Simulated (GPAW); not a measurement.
# Optical spectrum of NbAuS3 (model structure), level by level

How far do the settings move the optical read-outs of NbAuS3 (model structure)? The structure is a model built here, which may or may not match a known phase. It was built so: All Ag replaced by Au and O replaced by S in the Pm-3m structure of NbAgO3. The cell given below was relaxed beforehand with the unnamed code.

Main program and level: GPAW 26.7.0; DFT, revPBE, plane-wave PAW (GPAW data sets), scalar-relativistic, RPA, optical limit.

## Step 1: The starting structure

Symmetry: Pm-3m, No. 221, cubic system. The conventional cell has a = 4.829 Å, b = 4.829 Å, c = 4.829 Å, α = 90.00°, β = 90.00°, γ = 90.00°. Au has 12 S at 3.41 Å nearest. Nb has 6 S at 2.41 Å nearest. S has 2 Nb at 2.41 Å nearest. All Ag replaced by Au and O replaced by S in the Pm-3m structure of NbAgO3. Farther neighbours and most contacts between anions are not listed.

As a file:

```xyz
5
Lattice="4.8288 0.0000 0.0000 0.0000 4.8288 0.0000 0.0000 0.0000 4.8288" Properties=species:S:1:pos:R:3 pbc="T T T"
Au    2.4144    2.4144    2.4144
Nb    0.0000    4.8288    4.8288
S     4.8288    0.0000    2.4144
S     0.0000    2.4144    0.0000
S     2.4144    0.0000    4.8288
```

## Step 2: Bands for the response

The response needs many more empty bands than the density does.

This step: DFT, revPBE, plane-wave PAW (GPAW data sets), scalar-relativistic, bands at fixed density (GPAW 26.7.0).

nscf.py reads:

```python
from ase.dft.bandgap import bandgap
from gpaw import GPAW, FermiDirac

calc = GPAW('gs.gpw').fixed_density(kpts={'size': (8, 8, 8), 'gamma': True}, nbands=46, convergence={'bands': 40},
                                    occupations=FermiDirac(0.05), txt='nscf.txt')
print('gap (eV)', bandgap(calc, output=None)[0])
print('direct gap (eV)', bandgap(calc, direct=True, output=None)[0])
calc.write('full.gpw', mode='all')
```

Command:

```
$ OMP_NUM_THREADS=1 python nscf.py
```

Numbers of over 12 decimals in the logs are rounded to 6 here.

Output:

```text
Diagonalizing LCAO Hamiltonian
Converting LCAO to pw mode
convergence criteria:
- Maximum integral of absolute [eigenst]ate change: 4e-08 eV^2 / valence electron
maximum number of iterations: 150

SCF iterations
|iter     |      energy | eigst |  dens |
|iter:   1||             | +2.48 |       |
|iter:   2||             | +1.39 |       |
|iter:   3||             | +0.67 |       |
[...]
|iter:  14||             | -6.79 |       |
|iter:  15||             | -7.36 |       |
|iter:  16||             | -7.83c|       |
SCF steps: 16
  __  _  _
 | _ |_)|_||  |
 |__||  | ||/\| - 26.7.0

Versions:
  Python: 3.12.14
  ASE:    3.29.0
  Numpy:  2.5.5
  Scipy:  1.18.1
  Libxc:  7.0.0

Input parameters:
  mode=PW(ecut=450.000000),
  convergence={'bands': 40},
  gpts=array([24, 24, 24]),
  kpts=MonkhorstPack(size=(8, 8, 8), gamma=True),
  maxiter=150,
  nbands=46,
  occupations=Occupations(name='fermi-dirac', width=0.05, fixmagmom=False),
  parallel={},
  xc=XC(name='revPBE')

--- standard output ---
gap (eV) 0.0
direct gap (eV) 0.0
```

Elapsed: 77 s, on 1 thread of Arm Neoverse V2, shared host; peak memory 0.26 GiB.

## Step 3: Dielectric function, RPA

Transitions between filled and empty bands, summed over the zone, give the optical response, so mesh, band count and broadening shape it.

The induced potential is part of this response.

This step: DFT, revPBE, plane-wave PAW (GPAW data sets), scalar-relativistic, RPA, optical limit (GPAW 26.7.0).

df.py reads:

```python
from gpaw.response.df import DielectricFunction

df = DielectricFunction('full.gpw', frequencies={'type': 'nonlinear', 'domega0': 0.03, 'omega2': 8},
                        ecut=50,
                        eta=0.2,
                        nbands=40,
                        rate=0.1,
                        txt='df.txt')
for direction in ['x']:
    df.get_dielectric_function(xc='RPA', direction=direction, filename=f'df_{direction}.csv')
```

Command:

```
$ OMP_NUM_THREADS=1 python df.py
```

Output:

```text
Using integrator: PointIntegrator
NonLinearFrequencyDescriptor(from 0.000 to 70.275 eV, 506 points)
Nonperiodic BCs:  [False False False]
Using integrator: PointIntegrator
NonLinearFrequencyDescriptor(from 0.000 to 70.275 eV, 506 points)
Nonperiodic BCs:  [False False False]
Using integrator: PointIntegrator

Calculating chi0 body with:
    Ground state adapter containing:
    Number of spins: 1
    Number of kpoints: 512
    Number of irreducible kpoints: 35
    Number of completely occupied states: 18
    Number of partially occupied states: 25

[...]
Integral kind: spectral function wings

Calculating drude chi0 with:
    Number of frequency points:506
    Plasma frequency decay rate: 0.1 eV

    Ground state adapter containing:
    Number of spins: 1
    Number of kpoints: 512
    Number of irreducible kpoints: 35
    Number of completely occupied states: 18
    Number of partially occupied states: 25

Symmetries of q_c:
    Direct symmetries (Uq -> q): 48
    Indirect symmetries (TUq -> q): 0
In total 48 allowed symmetries.

35 groups of equivalent kpoints. 93.1640625% reduction.

Integral kind: intraband
Plasma frequency:
[[3.-0.j 0.-0.j 0.+0.j]
 [0.-0.j 3.-0.j 0.+0.j]
 [0.+0.j 0.+0.j 3.-0.j]]
```

Run time: 15 s. Hardware: 1 thread; peak memory 0.47 GiB.

The Im ε, E ∥ x has structure finer than the step of the table below, so its rows give means over 0.5 eV, whole bins alone (the curve runs from 0.305 to 11.7 eV). Peaks (eV: height): 2.21: 14.7.

Sum at mesh points, not converged in k. Table of Im ε, E ∥ x by photon energy; means over each step:

photon energy (eV), Im ε, E ∥ x and a bar:
```
      1.0       24.3 ##############################
      1.5       14.2 #################
      2.0       14.0 ################
      2.5       11.3 #############
      3.0        6.5 #######
      3.5        4.7 ####
      4.0        5.0 #####
      4.5        5.0 #####
      5.0        4.1 ###
      5.5        4.2 ####
      6.0        4.8 ####
      6.5        3.8 ###
      7.0        3.6 ###
      7.5        3.7 ###
      8.0        3.1 ##
      8.5        2.5 #
      9.0        2.5 #
      9.5        2.4 #
     10.0        1.9 #
     10.5        1.6 
     11.0        1.4
```

## Step 4: Local-field cutoff, 15 eV

The size of the dielectric matrix is changed.

df.py, as its differences from that of step 3:

```diff
@@ -3,3 +3,3 @@
 df = DielectricFunction('full.gpw', frequencies={'type': 'nonlinear', 'domega0': 0.03, 'omega2': 8},
-                        ecut=50,
+                        ecut=15,
                         eta=0.2,
```

Command:

```
$ OMP_NUM_THREADS=1 python df.py
```

Output:

```text
Using integrator: PointIntegrator
NonLinearFrequencyDescriptor(from 0.000 to 70.275 eV, 506 points)
Nonperiodic BCs:  [False False False]
Using integrator: PointIntegrator
NonLinearFrequencyDescriptor(from 0.000 to 70.275 eV, 506 points)
Nonperiodic BCs:  [False False False]
Using integrator: PointIntegrator

Calculating chi0 body with:
    Ground state adapter containing:
    Number of spins: 1
    Number of kpoints: 512
    Number of irreducible kpoints: 35
    Number of completely occupied states: 18
    Number of partially occupied states: 25

[...]
Integral kind: spectral function wings

Calculating drude chi0 with:
    Number of frequency points:506
    Plasma frequency decay rate: 0.1 eV

    Ground state adapter containing:
    Number of spins: 1
    Number of kpoints: 512
    Number of irreducible kpoints: 35
    Number of completely occupied states: 18
    Number of partially occupied states: 25

Symmetries of q_c:
    Direct symmetries (Uq -> q): 48
    Indirect symmetries (TUq -> q): 0
In total 48 allowed symmetries.

35 groups of equivalent kpoints. 93.1640625% reduction.

Integral kind: intraband
Plasma frequency:
[[3.-0.j 0.-0.j 0.+0.j]
 [0.-0.j 3.-0.j 0.+0.j]
 [0.+0.j 0.+0.j 3.-0.j]]
```

It took 13 s on 1 thread; peak memory 0.31 GiB.

The local-field cutoff is low, so local fields may not be converged.

The Im ε has structure finer than the step of the table below, so its rows give means over 0.5 eV, whole bins alone (the curve runs from 0.305 to 11.7 eV). Peaks (eV: height): base run 2.21: 14.7; local-field cutoff, 15 eV 2.21: 15.2.

The runs together. Table of Im ε by photon energy; means over each step:

```tsv
photon energy (eV)	base run	local-field cutoff, 15 eV
1.0	24.3	24.7
1.5	14.2	14.5
2.0	14.0	14.4
2.5	11.3	11.6
3.0	6.50	6.70
3.5	4.70	4.85
4.0	5.01	5.14
4.5	4.98	5.11
5.0	4.07	4.17
5.5	4.16	4.32
6.0	4.80	5.10
6.5	3.84	4.21
7.0	3.58	4.17
7.5	3.70	4.46
8.0	3.15	3.63
8.5	2.48	2.95
9.0	2.53	3.14
9.5	2.38	2.71
10.0	1.93	2.11
10.5	1.63	1.83
11.0	1.40	1.71
```

## Step 5: ALDA kernel

ALDA on top of RPA lets exchange and correlation respond too.

This step: DFT, revPBE, plane-wave PAW (GPAW data sets), scalar-relativistic, linear-response TDDFT with the ALDA kernel, optical limit (GPAW 26.7.0).

df.py reads:

```python
from gpaw.response.df import DielectricFunction

df = DielectricFunction('full.gpw', frequencies={'type': 'nonlinear', 'domega0': 0.03, 'omega2': 8},
                        ecut=50,
                        eta=0.2,
                        nbands=40,
                        rate=0.1,
                        txt='df.txt')
for direction in ['x']:
    df.get_dielectric_function(xc='ALDA', direction=direction, filename=f'df_{direction}.csv')
```

Command:

```
$ OMP_NUM_THREADS=1 python df.py
```

Output:

```text
Using integrator: PointIntegrator
NonLinearFrequencyDescriptor(from 0.000 to 70.275 eV, 506 points)
Nonperiodic BCs:  [False False False]
Using integrator: PointIntegrator
NonLinearFrequencyDescriptor(from 0.000 to 70.275 eV, 506 points)
Nonperiodic BCs:  [False False False]
Using integrator: PointIntegrator

Calculating chi0 body with:
    Ground state adapter containing:
    Number of spins: 1
    Number of kpoints: 512
    Number of irreducible kpoints: 35
    Number of completely occupied states: 18
    Number of partially occupied states: 25

[...]
Integral kind: spectral function wings

Calculating drude chi0 with:
    Number of frequency points:506
    Plasma frequency decay rate: 0.1 eV

    Ground state adapter containing:
    Number of spins: 1
    Number of kpoints: 512
    Number of irreducible kpoints: 35
    Number of completely occupied states: 18
    Number of partially occupied states: 25

Symmetries of q_c:
    Direct symmetries (Uq -> q): 48
    Indirect symmetries (TUq -> q): 0
In total 48 allowed symmetries.

35 groups of equivalent kpoints. 93.1640625% reduction.

Integral kind: intraband
Plasma frequency:
[[3.-0.j 0.-0.j 0.+0.j]
 [0.-0.j 3.-0.j 0.+0.j]
 [0.+0.j 0.+0.j 3.-0.j]]
```

Run time: 21 s. Hardware: 1 thread; peak memory 1.2 GiB.

The Im ε has structure finer than the step of the table below, so its rows give means over 0.5 eV, whole bins alone (the curve runs from 0.305 to 11.7 eV). Peaks (eV: height): base run 2.21: 14.7; ALDA kernel 2.21: 14.9.

The runs together. Table of Im ε by photon energy; means over each step:

```tsv
photon energy (eV)	base run	ALDA kernel
1.0	24.3	24.5
1.5	14.2	14.3
2.0	14.0	14.1
2.5	11.3	11.4
3.0	6.50	6.56
3.5	4.70	4.75
4.0	5.01	5.07
4.5	4.98	5.02
5.0	4.07	4.08
5.5	4.16	4.19
6.0	4.80	4.84
6.5	3.84	3.90
7.0	3.58	3.72
7.5	3.70	3.90
8.0	3.15	3.29
8.5	2.48	2.63
9.0	2.53	2.75
9.5	2.38	2.52
10.0	1.93	1.98
10.5	1.63	1.69
11.0	1.40	1.49
```

## Step 6: A changed input

In this try the input is made faulty on purpose, to show what that does.

This step: DFT, revPBE, plane-wave PAW (GPAW data sets), scalar-relativistic, RPA, optical limit (GPAW 26.7.0).

df.py reads:

```python
from gpaw.response.df import DielectricFunction

df = DielectricFunction('full.gpw', frequencies={'type': 'nonlinear', 'domega0': 0.03, 'omega2': 8},
                        ecut=1,
                        eta=0.2,
                        nbands=40,
                        rate=0.1,
                        txt='df.txt')
for direction in ['x']:
    df.get_dielectric_function(xc='RPA', direction=direction, filename=f'df_{direction}.csv')
```

Command:

```
$ OMP_NUM_THREADS=1 python df.py
```

Output:

```text
Using integrator: PointIntegrator
NonLinearFrequencyDescriptor(from 0.000 to 70.275 eV, 506 points)
Nonperiodic BCs:  [False False False]
Using integrator: PointIntegrator
NonLinearFrequencyDescriptor(from 0.000 to 70.275 eV, 506 points)
Nonperiodic BCs:  [False False False]
Using integrator: PointIntegrator

Calculating chi0 body with:
    Ground state adapter containing:
    Number of spins: 1
    Number of kpoints: 512
    Number of irreducible kpoints: 35
    Number of completely occupied states: 18
    Number of partially occupied states: 25

    Linear response parametrization:
    q_c: [0.0, 0.0, 0.0]
    Number of frequency points: 506
    Planewave cutoff: 1.0
    Number of bands: 40
    Number of planewaves: 1
    Broadening (eta): 0.2

Integrating chi0 body.

Symmetries of q_c:
    Direct symmetries (Uq -> q): 48
    Indirect symmetries (TUq -> q): 0
In total 48 allowed symmetries.

35 groups of equivalent kpoints. 93.1640625% reduction.

Integral kind: spectral function

Calculating chi0 optical extensions with:
    Ground state adapter containing:
    Number of spins: 1
    Number of kpoints: 512
    Number of irreducible kpoints: 35
    Number of completely occupied states: 18
    Number of partially occupied states: 25

    Linear response parametrization:
    Number of frequency points: 506
    Planewave cutoff: 1.0
    Number of bands: 40
    Number of planewaves: 1
    Broadening (eta): 0.2
Integrating chi0 head and wings.

Symmetries of q_c:
    Direct symmetries (Uq -> q): 48
    Indirect symmetries (TUq -> q): 0
In total 48 allowed symmetries.

35 groups of equivalent kpoints. 93.1640625% reduction.

Integral kind: spectral function wings

Calculating drude chi0 with:
    Number of frequency points:506
    Plasma frequency decay rate: 0.1 eV

    Ground state adapter containing:
    Number of spins: 1
    Number of kpoints: 512
    Number of irreducible kpoints: 35
    Number of completely occupied states: 18
    Number of partially occupied states: 25

Symmetries of q_c:
    Direct symmetries (Uq -> q): 48
    Indirect symmetries (TUq -> q): 0
In total 48 allowed symmetries.

35 groups of equivalent kpoints. 93.1640625% reduction.

Integral kind: intraband
Plasma frequency:
[[3.-0.j 0.-0.j 0.+0.j]
 [0.-0.j 3.-0.j 0.+0.j]
 [0.+0.j 0.+0.j 3.-0.j]]
```

Elapsed: 13 s, on 1 thread; peak memory 0.3 GiB.

The run finished. A setting was moved off its sound value on purpose, so it serves as a test and not as the result.

The fault put into the input: a local-field cutoff so low that hardly any G vector is left.

The cure is to go back to the base run's input.

The Im ε has structure finer than the step of the table below, so its rows give means over 0.5 eV, whole bins alone (the curve runs from 0.305 to 11.7 eV). Peaks (eV: height): sound run 2.21: 14.7; this run 2.17: 15.3.

The runs together. Im ε against photon energy; means over each step:

```tsv
photon energy (eV)	sound run	this run
1.0	24.3	25.1
1.5	14.2	14.7
2.0	14.0	14.6
2.5	11.3	11.6
3.0	6.50	6.67
3.5	4.70	4.85
4.0	5.01	5.14
4.5	4.98	5.03
5.0	4.07	4.01
5.5	4.16	4.15
6.0	4.80	4.84
6.5	3.84	4.05
7.0	3.58	4.12
7.5	3.70	4.42
8.0	3.15	3.54
8.5	2.48	2.77
9.0	2.53	2.84
9.5	2.38	2.46
10.0	1.93	2.11
10.5	1.63	1.84
11.0	1.40	1.65
```

## Step 7: Fewer bands

Against step 3, at the same geometry, the band count changes.

How many empty bands does the window need?

df.py, as its differences from that of step 6:

```diff
@@ -3,5 +3,5 @@
 df = DielectricFunction('full.gpw', frequencies={'type': 'nonlinear', 'domega0': 0.03, 'omega2': 8},
-                        ecut=1,
+                        ecut=50,
                         eta=0.2,
-                        nbands=40,
+                        nbands=27,
                         rate=0.1,
```

Command:

```
$ OMP_NUM_THREADS=1 python df.py
```

Output:

```text
Using integrator: PointIntegrator
NonLinearFrequencyDescriptor(from 0.000 to 63.145 eV, 494 points)
Nonperiodic BCs:  [False False False]
Using integrator: PointIntegrator
NonLinearFrequencyDescriptor(from 0.000 to 63.145 eV, 494 points)
Nonperiodic BCs:  [False False False]
Using integrator: PointIntegrator

Calculating chi0 body with:
    Ground state adapter containing:
    Number of spins: 1
    Number of kpoints: 512
    Number of irreducible kpoints: 35
    Number of completely occupied states: 18
    Number of partially occupied states: 25

[...]
Integral kind: spectral function wings

Calculating drude chi0 with:
    Number of frequency points:494
    Plasma frequency decay rate: 0.1 eV

    Ground state adapter containing:
    Number of spins: 1
    Number of kpoints: 512
    Number of irreducible kpoints: 35
    Number of completely occupied states: 18
    Number of partially occupied states: 25

Symmetries of q_c:
    Direct symmetries (Uq -> q): 48
    Indirect symmetries (TUq -> q): 0
In total 48 allowed symmetries.

35 groups of equivalent kpoints. 93.1640625% reduction.

Integral kind: intraband
Plasma frequency:
[[3.-0.j 0.-0.j 0.+0.j]
 [0.-0.j 3.-0.j 0.+0.j]
 [0.+0.j 0.+0.j 3.-0.j]]
```

It took 10 s on 1 thread; peak memory 0.46 GiB.

The runs together. Im ε against photon energy; read off at these points:

```tsv
photon energy (eV)	base run	fewer bands
0.50	42.5	42.4
1.00	24.8	24.6
1.50	13.4	13.3
2.00	14.0	13.9
2.21	14.7	14.8
2.50	11.2	11.3
3.00	6.41	6.48
3.50	4.49	4.49
4.00	5.09	-
4.50	5.00	-
5.00	3.89	-
5.50	4.11	-
5.87	4.93	-
6.00	4.83	-
6.50	3.67	-
7.00	3.53	-
7.50	3.72	-
8.00	3.10	-
8.50	2.44	-
9.00	2.62	-
9.50	2.42	-
10.00	1.89	-
10.50	1.63	-
11.00	1.38	-
11.50	1.47	-
```

The Im ε (base run) has a distinct peak at 2.21 eV. 

## Step 8: Outcome

What this shows: The carriers' damping of 0.1 eV is typed, not computed; it shapes the response at the lowest energies. The run has no spin polarisation; magnetic order or correlation, untested here, could change the spectrum. Spin-orbit coupling is left out although heavy atoms are present. The curves end at 12 eV, about where the summed bands run out. In this version of GPAW the matrix elements of the optical limit are incomplete, which can lower ε − 1 by up to a tenth where first-row anions or d states rule, and shift it by more in d metals. GPAW's carrier term has the form −ωp²/(ω + i·rate)², which damps like twice the rate and fails at low energy, so the curves leave the lowest energies out. In the base run the sum runs over mesh points 0.16 Å⁻¹ apart with no interpolation, so peaks are partly noise of the mesh, and the Drude plasma energy, a sum over the Fermi surface, isn't converged.

[Machine, clock and banner lines and Python warnings are left out of the logs.]

[Logs are printed without paths, hosts, clocks, repeated set-up lines and the standing remarks that a program may print on its own settings, such as how far it seeks lower states.]

[Hosts, paths, dates, database ids (printed as entryN), source tags and the programs' standing remarks are cut or masked in the printed files.]
